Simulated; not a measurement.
**Collinear magnetic orders of LaFe2Ge2**

Wanted: the moments of LaFe2Ge2 and the energy of each order that was tried.

Calculated with an electronic-structure code; PBEsol; plane-wave spin-polarised DFT, collinear, default PAW files, self-consistent single point.

## Step 1: The starting structure

Symmetry: I4/mmm, No. 139, tetragonal system. The conventional cell has a = 4.081 Å, b = 4.081 Å, c = 10.958 Å, α = 90.00°, β = 90.00°, γ = 90.00°. Nearest to La lie 8 Ge at 3.18 Å and 8 Fe at 3.42 Å. Fe has 4 Ge at 2.48 Å and 4 Fe at 2.89 Å and 4 La at 3.42 Å nearest. Nearest to Ge lie 4 Fe at 2.48 Å and 1 Ge at 2.65 Å and 4 La at 3.18 Å. Farther neighbours are not listed.

## Step 2: Start 1: ferro ++

The first start has every moment pointing the same way.

The input, input.yaml:

```yaml
crystal:
  lattice:
    - [-2.0405867247, 2.0405867247, 5.4789382642]
    - [2.0405867247, -2.0405867247, 5.4789382642]
    - [2.0405867247, 2.0405867247, -5.4789382642]
  atoms:
    - { symbol: La, position: [0.0, 0.0, 0.0] }
    - { symbol: Fe, position: [0.75, 0.25, 0.5], spin: 2.8 }
    - { symbol: Fe, position: [0.25, 0.75, 0.5], spin: 2.8 }
    - { symbol: Ge, position: [0.62101412, 0.62101412, 0.0] }
    - { symbol: Ge, position: [0.37898588, 0.37898588, 0.0] }
magnetization:
  spin_polarized: true
kpoints:
  mp_grid: { grid: [14, 14, 14] }
hamiltonian:
  xc: pbesol
scf:
  occupations: { method: fermi_dirac, width: 0.1 }
  lower_state_search: "off"
checkpoint:
  write: ground.run
  compress: false
  write_wavefunctions: false
  write_every: 100000
```

On the command line:

```console
dft run input.yaml --threads 4 --pin off --max-ram 8192MiB --backend cpu --events-out ev --progress --plain --runs-dir out
```

The runs that follow: start 2: antiferro +−; start 3: antiferro q=(1/2,1/2,1/2) +−−+; order 4, typed as antiferro q=(0,0,1/2) +−−+; start 5: antiferro q=(1/2,1/2,1/2) +−+−; the states side by side; check by the couplings. Settings of the main run: cutoff 420 eV, 14×14×14 k-mesh, Fermi-Dirac occupations, smearing width 0.1 eV, search for lower states off, start orbitals atoms, PAW set soft 2.

In doubt: couplings from runs with rigid moments are approximate, which bears on exchange couplings and what follows from them.

What does the calculation give for the largest site moment in that state?

Of the runs that finished, the antiferromagnetic state from the start «antiferro q=(0,0,1/2) +−−+» lies lowest, with moments up to 2.13 μB, 2.3 meV a magnetic atom below the next, a ferromagnetic state. A coupling run on the lowest state with moments reads a negative rotation (-24 meV a cell at q = (0.29, -0.36, 0.43) of its cell, a point of a coarse mesh), so another order, collinear or not, may lie lower; for orders in the ranking the self-consistent energies outweigh this reading. The couplings rank the orders otherwise than the self-consistent runs; why was not tested.

| Property | Result |
| --- | --- |
| lowest state found | antiferromagnetic (started as antiferro q=(0,0,1/2) +−−+) |
| largest site moment in that state | 2.13 μB |
| net moment a cell in that state | 0 μB |
| next state | ferromagnetic, 2.29 meV a magnetic atom higher |

These are free energies at a smearing of 0.1 eV; extrapolated to zero width the step to the next state is 0.953 meV a magnetic atom.

Measured cost of this study's runs, whether or not they are used above (PBEsol, spin-polarised, LaFe2Ge2, cutoff 420 eV), all on 4 threads of Arm Neoverse V1, shared host:

| run | atoms | k-mesh | runs | wall time |
| --- | --- | --- | --- | --- |
| SCF | 5 | 14×14×14 | 2 | 58 s to 2.5 min each |
| SCF | 10 | 7×14×14 | 2 | 81 to 85 s each |
| SCF | 10 | 14×14×7 | 1 | 2 min |
| SCF, exchange couplings and bands, from a saved state | 10 | 14×14×7 | 1 | 20 min |

Each time is that of one step. Some steps read the files of earlier runs, which need not all be listed here.

[Logs and program files are shortened in this print: banners, set-up blocks, solver, clock and traceback lines can be left out without a mark of their own.]

[Logs are printed without paths, hosts, clocks, repeated set-up lines and the standing remarks that a program may print on its own settings, such as how far it seeks lower states.]

[Hosts, paths, dates, database ids (printed as entryN), source tags and the programs' standing remarks are cut or masked in the printed files.]

[Where a cell is said to come from a database of computed structures, the database is the Materials Project.]
